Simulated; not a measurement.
# Charge state +1 of I_Cl in NaCl (Fm-3m)

One charge state (+1) of a substitutional impurity in NaCl (Fm-3m), run in a cell of 54 host atoms with 1 Cl taken out and 1 I put in.

Method: plane-wave PAW DFT, PBEsol; relaxation and single points of a defect supercell at fixed charge in a uniform background.

## Step 1: The structure

The cell holds 54 atoms: 27 Na, 26 Cl and 1 I. Its edges and angles: a = 11.883 Å, b = 11.883 Å, c = 11.883 Å, α = 60.0°, β = 60.0°, γ = 60.0°. It derives from NaCl (space group Fm-3m). Nearest the centre at fractional (0.500, 0.500, 0.500): I28 at 0.00 Å, Na51 at 2.80 Å, Na47 at 2.80 Å, Na35 at 2.80 Å, Na45 at 2.80 Å, Na29 at 2.80 Å, Na33 at 2.80 Å, Cl10 at 3.96 Å. The cell carries charge +1.

Structure file:

```xyz
54
Lattice="0.0000 8.4029 8.4029 8.4029 0.0000 8.4029 8.4029 8.4029 0.0000" Properties=species:S:1:pos:R:3 pbc="T T T"
Na    0.0000    0.0000    0.0000
Cl    2.8010    2.8010    2.8010
Na    2.8010    2.8010    0.0000
Cl    5.6019    5.6019    2.8010
Na    5.6019    5.6019    0.0000
Cl    8.4029    8.4029    2.8010
Na    2.8010    0.0000    2.8010
Cl    5.6019    2.8010    5.6019
Na    5.6019    2.8010    2.8010
Cl    8.4029    5.6019    5.6019
Na    8.4029    5.6019    2.8010
Cl   11.2038    8.4029    5.6019
Na    5.6019    0.0000    5.6019
Cl    8.4029    2.8010    8.4029
Na    8.4029    2.8010    5.6019
Cl   11.2038    5.6019    8.4029
Na   11.2038    5.6019    5.6019
Cl   14.0048    8.4029    8.4029
Na    0.0000    2.8010    2.8010
Cl    2.8010    5.6019    5.6019
Na    2.8010    5.6019    2.8010
Cl    5.6019    8.4029    5.6019
Na    5.6019    8.4029    2.8010
Cl    8.4029   11.2038    5.6019
Na    2.8010    2.8010    5.6019
Cl    5.6019    5.6019    8.4029
Na    5.6019    5.6019    5.6019
I     8.4029    8.4029    8.4029
Na    8.4029    8.4029    5.6019
Cl   11.2038   11.2038    8.4029
Na    5.6019    2.8010    8.4029
Cl    8.4029    5.6019   11.2038
Na    8.4029    5.6019    8.4029
Cl   11.2038    8.4029   11.2038
Na   11.2038    8.4029    8.4029
Cl   14.0048   11.2038   11.2038
Na    0.0000    5.6019    5.6019
Cl    2.8010    8.4029    8.4029
Na    2.8010    8.4029    5.6019
Cl    5.6019   11.2038    8.4029
Na    5.6019   11.2038    5.6019
Cl    8.4029   14.0048    8.4029
Na    2.8010    5.6019    8.4029
Cl    5.6019    8.4029   11.2038
Na    5.6019    8.4029    8.4029
Cl    8.4029   11.2038   11.2038
Na    8.4029   11.2038    8.4029
Cl   11.2038   14.0048   11.2038
Na    5.6019    5.6019   11.2038
Cl    8.4029    8.4029   14.0048
Na    8.4029    8.4029   11.2038
Cl   11.2038   11.2038   14.0048
Na   11.2038   11.2038   11.2038
Cl   14.0048   14.0048   14.0048
```

Screening for the image-charge correction: ε∞ = 2.56, ε0 = 6.02, from a response run on this crystal (DFPT, PBEsol) at that run's own cell.

The cell's shortest repeat is 11.9 Å.

Spin is on, and the cell's moment is fixed at 1 μB.

## Step 2: Geometry, PBEsol

Each atom starts 0.05 Å or so off its site in a random direction: a symmetric start keeps its symmetry, and would miss off-centre moves and Jahn–Teller distortions. Forces are taken at one point at (¼, ¼, ¼). The cell holds 1 electron fewer than the neutral one, with a uniform background that keeps it neutral on the whole. The electron count is odd, so at least one spin is unpaired; this run locks the moment at 1 μB.

A first try with fixed occupations did not converge (137 cycles in all, 3.6 min). This run has a Fermi–Dirac width of 0.01 eV.

qp1_M1.relax_smeared/input.yaml

```yaml
crystal:
  lattice:
    - [0.0, 2.80096063, 2.80096063]
    - [2.80096063, 0.0, 2.80096063]
    - [2.80096063, 2.80096063, 0.0]
  atoms:
    - { symbol: Na, position: [0.0, 0.0, 0.0] }
    - { symbol: Cl, position: [0.5, 0.5, 0.5] }
  supercell: [3, 3, 3]
  defects: [{ substitution: { at: 27, symbol: I } }]
total_charge: 1
basis:
  ecutwfc: 420
  xc_grid: 2
hamiltonian:
  xc: pbesol
  pseudopotentials: { kind: paw, paw: { folder: soft_1 }, xc_functional: pbe }
kpoints:
  mp_grid: { grid: [1, 1, 1], shift: [0.25, 0.25, 0.25] }
magnetization:
  spin_polarized: true
  initial_magnetization: 1
  spin_locking: { lock_magnetization: hard }
scf:
  occupations: { method: fermi_dirac, width: 0.01 }
  max_iter: 80
output:
  forces: true
  charged_corrections: { epsilon: 2.56, static_epsilon: 6.02 }
relax:
  f_tol: 0.02
  max_steps: 80
  random_displacement: { amplitude: 0.05, seed: 3088 }
checkpoint:
  write: "../qp1_M1.relax_smeared.run"
  compress: false
  write_wavefunctions: true
  write_every: 100000
```

Run with:

```bash
> dft run input.yaml --threads 4 --pin off --max-ram 7536MiB --backend cpu --events-out ev --progress --plain --runs-dir out
```

Numbers of over 12 decimals in the logs are rounded to 6 here.

The log of the run:

```text
[... repeated set-up lines and file paths are left out, and long positions are rounded to six places ...]
Engine: dft, aarch64-unknown-linux-gnu
Pseudopotentials: kind: paw
Pseudopotential: Na, paw, valence charge 9, recommended cutoff 420 eV (normal), soft_1/Na.paw
Pseudopotential: Cl, paw, valence charge 7, recommended cutoff 420 eV (normal), soft_1/Cl.paw
Pseudopotential: I, paw, valence charge 17, recommended cutoff 420 eV (normal), soft_1/I.paw
Functional definition: PBEsol
  exchange = pbesol_x
  correlation = pbesol_c
Crystal: 54 atoms, lattice volume = 1186.628 Å³
Basis set: ecut = 420 eV, 23289 PW (Γ), exchange–correlation on 160×160×160 points (8 copies of the dense FFT grid, shifted against one another)
Bands: 275, of which v1, the nominal top of the filled ones, is band 221 counted from 1 (220 counted from 0)
Symmetry: 1 space group operations
k-points: 1
Non-local potential: Na, projectors of the file, l = 0: 3, l = 1: 2, l = 2: 1
Non-local potential: Cl, projectors of the file, l = 0: 2, l = 1: 2, l = 2: 1
Non-local potential: I, projectors of the file, l = 0: 2, l = 1: 2, l = 2: 2, l = 3: 1
PAW form: soft (Blöchl's): semilocal exchange-correlation on the pseudo side does not see the compensation charge
PAW frozen core: Na, regenerated for the run's functional, and the local potential with it (the file was generated under x = pbe(κ = 0.804, μ = 0.219515), c = pbe(β = 0.066725))
PAW frozen core: Cl, regenerated for the run's functional, and the local potential with it (the file was generated under x = pbe(κ = 0.804, μ = 0.219515), c = pbe(β = 0.066725))
PAW frozen core: I, regenerated for the run's functional, and the local potential with it (the file was generated under x = pbe(κ = 0.804, μ = 0.219515), c = pbe(β = 0.066725))
PAW one-centre angular grid: Na, 110 points (default); XC on 64 Gauss nodes
PAW one-centre angular grid: Cl, 110 points (default); XC on 64 Gauss nodes
PAW one-centre angular grid: I, 590 points (default); XC on 64 Gauss nodes
Initial density: superposition of atomic densities (chi_scale 0.1, normalization cell, long waves kept (reshape's long-wave potential 0.08 eV rms))
Starting moments: Σ|m| = 1 μB on 54 of 54 sites
Initial wavefunctions: pseudopotential atomic-orbital guess
Functional: x = pbesol(κ = 0.804, μ = 0.123457), c = pbesol(β = 0.046)
SCF iter   1: F=—  HF=-74988.193796 eV  |F-HF|=—  |Δ(HF+E_count)|=         —  Δρ=4.02e-2 (↑3.75e-2 ↓4.02e-2)  dr2=5.97e1  dr2_m=2.73e-2  M=1.000 μB ∫|m|=1.019 μB  β_m=0.30  ethr=3.10e-3  ⟨swp⟩=7.0  Hψ=2180  notcnv=0  defer=62
preconditioner: auto → Kerker (q_TF=auto, 2.313 Å⁻¹)  [metal: Δε(μ)=0.009 eV  Ē_g=11.147 eV  σ=0.010 eV  W_gap=0.21  n_scr=258 (ndim 8)  ℏωp=15.8 eV  f_vac=0.000  D(μ)=47.76/eV (n_scr^D=410)]
spin=Collinear: Kerker preconditioning applied to the charge; magnetization (m = ρ↑ − ρ↓) channel mixes plain (no charge-response kernel on spin).
SCF iter   2: F=—  HF=-74972.685258 eV  |F-HF|=—  |Δ(HF+E_count)|=    1.55e1  Δρ=2.58e-2 (↑2.39e-2 ↓2.58e-2)  dr2=2.96e1  dr2_m=1.27e-2  M=1.000 μB ∫|m|=1.022 μB  β_m=0.58  ethr=3.10e-3  ⟨swp⟩=2.0  Hψ=1022  notcnv=0  defer=98
SCF iter   3: F=—  HF=-74959.437931 eV  |F-HF|=—  |Δ(HF+E_count)|=    1.32e1  Δρ=5.74e-3 (↑5.63e-3 ↓5.74e-3)  dr2=2.41e0  dr2_m=3.74e-3  M=1.000 μB ∫|m|=1.039 μB  β_m=0.79  ethr=3.10e-3  ⟨swp⟩=4.0  Hψ=919  notcnv=0  defer=98
SCF iter   4: F=—  HF=-74958.466274 eV  |F-HF|=—  |Δ(HF+E_count)|=   9.72e-1  Δρ=1.80e-3 (↑1.59e-3 ↓1.80e-3)  dr2=1.96e-1  dr2_m=1.90e-3  M=1.000 μB ∫|m|=1.047 μB  β_m=0.89  ethr=5.46e-4  ⟨swp⟩=3.5  Hψ=951  notcnv=0  defer=98
SCF iter   5: F=—  HF=-74958.492005 eV  |F-HF|=—  |Δ(HF+E_count)|=   2.57e-2  Δρ=8.96e-4 (↑6.21e-4 ↓8.96e-4)  dr2=3.35e-2  dr2_m=1.17e-3  M=1.000 μB ∫|m|=1.044 μB  β_m=0.86  ethr=4.44e-5  ⟨swp⟩=3.5  Hψ=905  notcnv=0  defer=98
SCF iter   6: F=—  HF=-74958.499384 eV  |F-HF|=—  |Δ(HF+E_count)|=   7.38e-3  Δρ=3.18e-4 (↑2.25e-4 ↓3.18e-4)  dr2=8.72e-3  dr2_m=1.46e-4  M=1.000 μB ∫|m|=1.041 μB  β_m=0.93  ethr=7.59e-6  ⟨swp⟩=3.5  Hψ=655  notcnv=0  defer=98
SCF iter   7: F=—  HF=-74958.502975 eV  |F-HF|=—  |Δ(HF+E_count)|=   3.59e-3  Δρ=2.09e-4 (↑1.13e-4 ↓2.09e-4)  dr2=3.22e-3  dr2_m=9.22e-5  M=1.000 μB ∫|m|=1.041 μB  β_m=0.91  ethr=1.98e-6  ⟨swp⟩=2.0  Hψ=836  notcnv=0  defer=98
SCF iter   8: F=—  HF=-74958.502941 eV  |F-HF|=—  |Δ(HF+E_count)|=   3.39e-5  Δρ=5.40e-5 (↑4.89e-5 ↓5.40e-5)  dr2=1.14e-3  dr2_m=1.69e-6  M=1.000 μB ∫|m|=1.041 μB  β_m=0.95  ethr=7.31e-7  ⟨swp⟩=2.0  Hψ=850  notcnv=0  defer=98
SCF iter   9: F=—  HF=-74958.502755 eV  |F-HF|=—  |Δ(HF+E_count)|=   1.86e-4  Δρ=5.07e-5 (↑2.92e-5 ↓5.07e-5)  dr2=3.24e-4  dr2_m=4.85e-6  M=1.000 μB ∫|m|=1.041 μB  β_m=0.98  ethr=2.58e-7  ⟨swp⟩=2.0  Hψ=564  notcnv=0  defer=98
SCF iter  10: F=—  HF=-74958.502712 eV  |F-HF|=—  |Δ(HF+E_count)|=   4.31e-5  Δρ=2.15e-5 (↑1.65e-5 ↓2.15e-5)  dr2=6.12e-5  dr2_m=4.98e-7  M=1.000 μB ∫|m|=1.041 μB  β_m=0.99  ethr=7.35e-8  ⟨swp⟩=2.0  Hψ=840  notcnv=0  defer=98
SCF iter  11: F=—  HF=-74958.502723 eV  |F-HF|=—  |Δ(HF+E_count)|=   1.06e-5  Δρ=2.08e-5 (↑6.84e-6 ↓2.08e-5)  dr2=3.71e-5  dr2_m=9.82e-7  M=1.000 μB ∫|m|=1.041 μB  β_m=0.99  ethr=1.39e-8  ⟨swp⟩=2.0  Hψ=840  notcnv=0  defer=98
SCF iter  12: F=—  HF=-74958.502722 eV  |F-HF|=—  |Δ(HF+E_count)|=   9.22e-7  Δρ=6.62e-6 (↑4.56e-6 ↓6.62e-6)  dr2=5.54e-6  dr2_m=9.06e-8  M=1.000 μB ∫|m|=1.041 μB  β_m=1.00  ethr=2.27e-9  ⟨swp⟩=2.5  Hψ=1591  notcnv=0
SCF iter  13: F=—  HF=-74958.502721 eV  |F-HF|=—  |Δ(HF+E_count)|=   5.52e-7  Δρ=5.29e-6 (↑2.48e-6 ↓5.29e-6)  dr2=2.05e-6  dr2_m=5.36e-8  M=1.000 μB ∫|m|=1.041 μB  β_m=1.00  ethr=1.26e-9  ⟨swp⟩=3.0  Hψ=1275  notcnv=0
SCF iter  14: F=-74958.502720 eV  HF=-74958.502721 eV  |F-HF|=4.08e-7  |Δ(HF+E_count)|=   3.15e-7  Δρ=2.42e-6 (↑1.21e-6 ↓2.42e-6)  dr2=5.83e-7  dr2_m=1.36e-8  M=1.000 μB ∫|m|=1.041 μB  ethr=4.66e-10  ⟨swp⟩=3.0  Hψ=1162  notcnv=0
SCF 1 converged in 14 iterations: F = -74958.502720 eV  dr2 = 5.83e-7
  greatest PAW one-centre occupation: 0.999 electrons in one spin orbital (limit 2), on the Na atom at site 46 (counted from 0), in its partial waves of l = 0
relax step   1: F+E_penalty+E_count = -74958.50272046 eV  Δ(F+E_penalty+E_count) = +0.000e0 eV  max|allowed force component| = 9.583e-1 eV/Å  Δτ_max = 0.0000 Å  (14 SCF iters, dr2 threshold 1.00e-5 eV, accepted)
[... the SCF cycles and remarks between the steps are left out from here to the last step ...]
relax step   2: F+E_penalty+E_count = -74959.18035594 eV  Δ(F+E_penalty+E_count) = -6.776e-1 eV  max|allowed force component| = 2.305e-1 eV/Å  Δτ_max = 0.1997 Å  (13 SCF iters, dr2 threshold 5.74e-5 eV, accepted)
[...]
SCF iter   5: F=—  HF=-74959.285587 eV  |F-HF|=—  |Δ(HF+E_count)|=   1.14e-4  Δρ=1.28e-4 (↑2.41e-5 ↓1.28e-4)  dr2=4.80e-4  dr2_m=4.28e-5  M=1.000 μB ∫|m|=1.043 μB  β_m=0.95  ethr=1.54e-7  ⟨swp⟩=2.0  Hψ=652  notcnv=0  defer=92
SCF iter   6: F=—  HF=-74959.285571 eV  |F-HF|=—  |Δ(HF+E_count)|=   1.63e-5  Δρ=3.58e-5 (↑1.94e-5 ↓3.58e-5)  dr2=1.61e-4  dr2_m=2.47e-6  M=1.000 μB ∫|m|=1.043 μB  β_m=0.97  ethr=1.09e-7  ⟨swp⟩=2.5  Hψ=735  notcnv=0  defer=92
SCF iter   7: F=—  HF=-74959.285545 eV  |F-HF|=—  |Δ(HF+E_count)|=   2.61e-5  Δρ=5.32e-5 (↑9.69e-6 ↓5.32e-5)  dr2=7.69e-5  dr2_m=7.19e-6  M=1.000 μB ∫|m|=1.043 μB  β_m=0.99  ethr=3.65e-8  ⟨swp⟩=2.0  Hψ=570  notcnv=0  defer=92
SCF iter   8: F=—  HF=-74959.286412 eV  |F-HF|=—  |Δ(HF+E_count)|=   8.67e-4  Δρ=1.86e-5 (↑6.24e-6 ↓1.86e-5)  dr2=2.08e-5  dr2_m=8.59e-7  M=1.000 μB ∫|m|=1.043 μB  β_m=0.96  ethr=1.74e-8  ⟨swp⟩=2.5  Hψ=746  notcnv=0  defer=92
SCF iter   9: F=—  HF=-74959.286409 eV  |F-HF|=—  |Δ(HF+E_count)|=   3.19e-6  Δρ=7.44e-6 (↑3.31e-6 ↓7.44e-6)  dr2=4.23e-6  dr2_m=1.11e-7  M=1.000 μB ∫|m|=1.043 μB  β_m=0.98  ethr=4.72e-9  ⟨swp⟩=2.0  Hψ=644  notcnv=0  defer=92
SCF iter  10: F=—  HF=-74959.286408 eV  |F-HF|=—  |Δ(HF+E_count)|=   6.53e-7  Δρ=2.69e-6 (↑1.67e-6 ↓2.69e-6)  dr2=8.59e-7  dr2_m=1.15e-8  M=1.000 μB ∫|m|=1.043 μB  β_m=0.99  ethr=9.60e-10  ⟨swp⟩=2.0  Hψ=621  notcnv=0  defer=92
SCF iter  11: F=—  HF=-74959.286408 eV  |F-HF|=—  |Δ(HF+E_count)|=   1.22e-7  Δρ=5.26e-6 (↑8.89e-7 ↓5.26e-6)  dr2=6.05e-7  dr2_m=7.05e-8  M=1.000 μB ∫|m|=1.043 μB  β_m=1.00  ethr=1.95e-10  ⟨swp⟩=2.0  Hψ=645  notcnv=0  defer=92
iter 12 did not close the SCF: its close was put off for a magnetic moment that had not settled (scf_convergence_deferred on its scf_iter line)
SCF iter  12: F=-74959.286408 eV  HF=-74959.286408 eV  |F-HF|=3.21e-8  |Δ(HF+E_count)|=   1.81e-8  Δρ=1.13e-6 (↑4.84e-7 ↓1.13e-6)  dr2=6.44e-8  dr2_m=2.93e-9  M=1.000 μB ∫|m|=1.043 μB  β_m=1.00  ethr=2.27e-11  ⟨swp⟩=3.0  Hψ=1618  notcnv=0
iter 13 did not close the SCF: its close was put off for a magnetic moment that had not settled (scf_convergence_deferred on its scf_iter line)
SCF iter  13: F=-74959.286408 eV  HF=-74959.286408 eV  |F-HF|=2.52e-8  |Δ(HF+E_count)|=   2.33e-9  Δρ=1.23e-6 (↑2.54e-7 ↓1.23e-6)  dr2=4.19e-8  dr2_m=3.80e-9  M=1.000 μB ∫|m|=1.043 μB  β_m=1.00  ethr=1.46e-11  ⟨swp⟩=2.0  Hψ=1409  notcnv=0
SCF iter  14: F=-74959.286408 eV  HF=-74959.286408 eV  |F-HF|=5.49e-9  |Δ(HF+E_count)|=   3.27e-9  Δρ=3.11e-7 (↑1.44e-7 ↓3.11e-7)  dr2=8.11e-9  dr2_m=2.07e-10  M=1.000 μB ∫|m|=1.043 μB  ethr=9.49e-12  ⟨swp⟩=2.0  Hψ=1436  notcnv=0
SCF 7 converged in 14 iterations: F = -74959.286408 eV  dr2 = 8.11e-9
relax step   7: F+E_penalty+E_count = -74959.28640803 eV  Δ(F+E_penalty+E_count) = -4.941e-3 eV  max|allowed force component| = 6.433e-3 eV/Å  Δτ_max = 0.0226 Å  (14 SCF iters, accepted)
NSCF: frozen V_eff on 1 k-points
the band table was solved once a step of the walk had ended and its energy, with any forces and stress, was formed, with the checks that follow a solve (2423 applications of the Hamiltonian). They found nothing against the state; [...]
SCF converged after 14 iterations
Stability checked in part: among states of this total moment the steps that led to this state did not find it unstable. No probe was made; neither looks for a lower state of another moment (fixed_total_moment; see scf.lower_state_search)
Magnetization: 1.0000 μB (221.0000 up, 220.0000 down)
Absolute magnetization: 1.0388 μB (∫|ρ↑−ρ↓|, with the PAW one-centre terms)
Spin contamination: 0.0005 ħ² per cell (⟨S²⟩ above its minimum at these occupations)
Per-site moments (μB) at R_I (Å): [(-2.4045731626390474e-7, 1.124789), (0.00616955, 1.151775), (0.000223235, 1.149902), [... 51 left out ...]
Free energy (F): -74959.286408 eV
Harris-Foulkes:  -74959.286408 eV  (|F-HF|=5.49e-9)
Internal energy: -74959.272623 eV  (E = F + TS)
E sigma→0 (E₀):  -74959.279516 eV
Entropy (-TS):   -0.013785 eV (-0.255 meV/atom)
Fermi energy:    1.543871 (↑ 4.022358, ↓ 1.543871) eV
--- Per-component energies (eV) ---
  E_band       = -6593.297691
  E_kinetic    = 7203.455115
  E_local      = -46889.119489  (includes V_loc(G=0)·N_el)
  E_nonlocal   = 8466.064850
  E_hartree    = 16044.665582
  E_xc         = -3867.867326
  E_vxc        = -4414.659375  (∫ρ·V_xc dr)
  E_paw        = -29041.347466  (= ΣΔE_a)
  E_vpaw       = -3048.371313  (= ΣTr[D̂ρ^β])
  E_aug_tail   = 0.000943  (compensation charges beyond the density's cutoff)
  E_ewald      = -26879.052938
  E_core_change = 3.928106  (= ΣΔE_core)
  E_smearing   = -0.013785  (= −TS)
  E_closure    = 0.000000  (closes the sum)
  E_deformation_potential = 10.413604  (in the stress; not in F)
  Σ components = -74959.286408   (vs F -74959.286408, Δ=0.00e0)
--- Forces (eV/Å), atoms counted from 1 ---
  atom   1  Na    -0.00057030     0.00069404    -0.00000345
  atom   2  Cl     0.00124945    -0.00008012     0.00133595
  [... 9 atoms left out ...]
  atom  12  Cl    -0.00101282    -0.00199850     0.00228252
  [... 15 atoms left out ...]
  atom  28  I     -0.00471968    -0.00246731     0.00140648
  atom  29  Na     0.00113230     0.00087088    -0.00400950
  atom  30  Cl     0.00250750     0.00562552    -0.00229917
  [... 1 atom left out ...]
  atom  32  Cl     0.00094465     0.00341036    -0.00133836
  atom  33  Na     0.00151964     0.00103793     0.00062322
  [... 1 atom left out ...]
  atom  35  Na    -0.00000834     0.00129452    -0.00231512
  [... 9 atoms left out ...]
  atom  45  Na     0.00307452    -0.00111155     0.00063735
  [... 1 atom left out ...]
  atom  47  Na     0.00087164     0.00019944     0.00022642
  [... 3 atoms left out ...]
  atom  51  Na    -0.00065653    -0.00305768     0.00078673
  [... 3 atoms left out ...]
  max |Σ_I F_I| component: 8.05e-6 eV/Å
--- Charged-cell corrections in eV (Makov–Payne, q = +1.000 e, ε = 6.020) ---
  F (periodic)     = -74959.286408  (uncorrected; the corrections below are reported, never added to it)
  E_corr1          = +0.326282  (monopole, q²α_M/2εL)
  F Makov-Payne    = -74958.960126  (F + E_corr1; no measured alignment; for a localised charge, not one spread in a band: unchecked)
  no potential alignment in this run, which stands beside a crystal: run the host's input off dft write-host-input, and read the two finished runs by dft place-levels (neither reads a slab, a wire or a sheet, whose cell leaves a vacuum)
--- Band table (eV) ---
  k-point 0 ↑: bands = ["-47.2614", "-47.2609", "-47.2583", "-47.2577", [... 267 left out ...] "11.1719", "11.1895", "11.2170", "11.2446"]
  k-point 0 ↓: bands = ["-47.2612", "-47.2606", "-47.2580", "-47.2575", [... 267 left out ...] "11.1828", "11.1926", "11.2216", "11.2541"]
--- Relaxed structure (7 steps of the walk, 5 accepted, 0 SCFs on fresh bases) ---
  F+E_penalty+E_count = -74959.28640803 eV   max|allowed force component| = 6.433e-3 eV/Å
  atoms:
    - { symbol: Na, position: [0.000187, 7.707264400582341e-5, -0.000233] }
    - { symbol: Cl, position: [0.166746, 0.166871, 0.166024] }
    [... 9 atoms left out ...]
    - { symbol: Cl, position: [0.170874, 0.500056, 0.828971] }
    [... 15 atoms left out ...]
    - { symbol: I, position: [0.500044, 0.500082, 0.500004] }
    - { symbol: Na, position: [0.318557, 0.317786, 0.677139] }
    - { symbol: Cl, position: [0.500624, 0.500701, 0.832719] }
    [... 1 atom left out ...]
    - { symbol: Cl, position: [0.500099, 0.830040, 0.169934] }
    - { symbol: Na, position: [0.317994, 0.678105, 0.318212] }
    [... 1 atom left out ...]
    - { symbol: Na, position: [0.322133, 0.682933, 0.680908] }
    [... 9 atoms left out ...]
    - { symbol: Na, position: [0.678188, 0.317368, 0.318457] }
    [... 1 atom left out ...]
    - { symbol: Na, position: [0.682452, 0.321780, 0.681257] }
    [... 3 atoms left out ...]
    - { symbol: Na, position: [0.681833, 0.682335, 0.322240] }
    [... 3 atoms left out ...]
```

Run time: 4.5 min. Hardware: 4 threads of Arm Neoverse V2, shared host; peak memory 3.4 GiB.

The steps of the relaxation:

```
step  energy less that of the first step (eV)  largest force component (eV/Å)
   1                                   0.0000                          0.9583
   2                                  -0.6776                          0.2305
   3                                  -0.7787                          0.0339
   4                                  -0.7787                          0.0296
   5                                  -0.7787                          0.0338
   6                                  -0.7787                          0.0296
   7                                  -0.7837                          0.0064
```

Relaxation steps 4, 6 were tried and not accepted.

The atoms that moved most (Å, from the sites as typed, ahead of the random displacement, the mean shift of all atoms taken out):

```
atom      dx      dy      dz  length
Na35   0.258   0.026   0.041   0.263
Na51   0.040   0.035   0.257   0.263
Na29  -0.041  -0.035  -0.257   0.262
Na45  -0.257  -0.027  -0.039   0.262
Na47   0.027   0.256   0.033   0.260
Na33  -0.029  -0.255  -0.035   0.259
Cl18   0.074  -0.002  -0.003   0.074
Cl38  -0.074   0.002   0.003   0.074
```

The largest force component ends at 0.0064 eV/Å, within the tolerance of 0.02 eV/Å. The energy fell by 0.78 eV, counted from the randomly displaced start.

Neighbours of I28 at the end:

```csv
atom,distance (Å)
Na47,3.056
Na35,3.057
Na29,3.057
Na33,3.058
Na51,3.059
Na45,3.061
Cl12,3.910
Cl44,3.915
Cl24,3.918
Cl32,3.922
Cl16,3.926
Cl40,3.927
Cl30,3.961
Cl26,3.967
Cl46,3.969
Cl10,3.971
```

(Part 1 of 2 ends here.)

[Logs are printed without paths, hosts, clocks, repeated set-up lines and the standing remarks that a program may print on its own settings, such as how far it seeks lower states.]

[Hosts, paths, dates, database ids (printed as entryN), source tags and the programs' standing remarks are cut or masked in the printed files.]

[A defect's name tells the site on which it was built; relaxed atoms can leave that site.]

[For some hosts the program warned that the k-mesh of the response run may be too coarse for force constants and the static dielectric constant; such warnings are not shown here.]
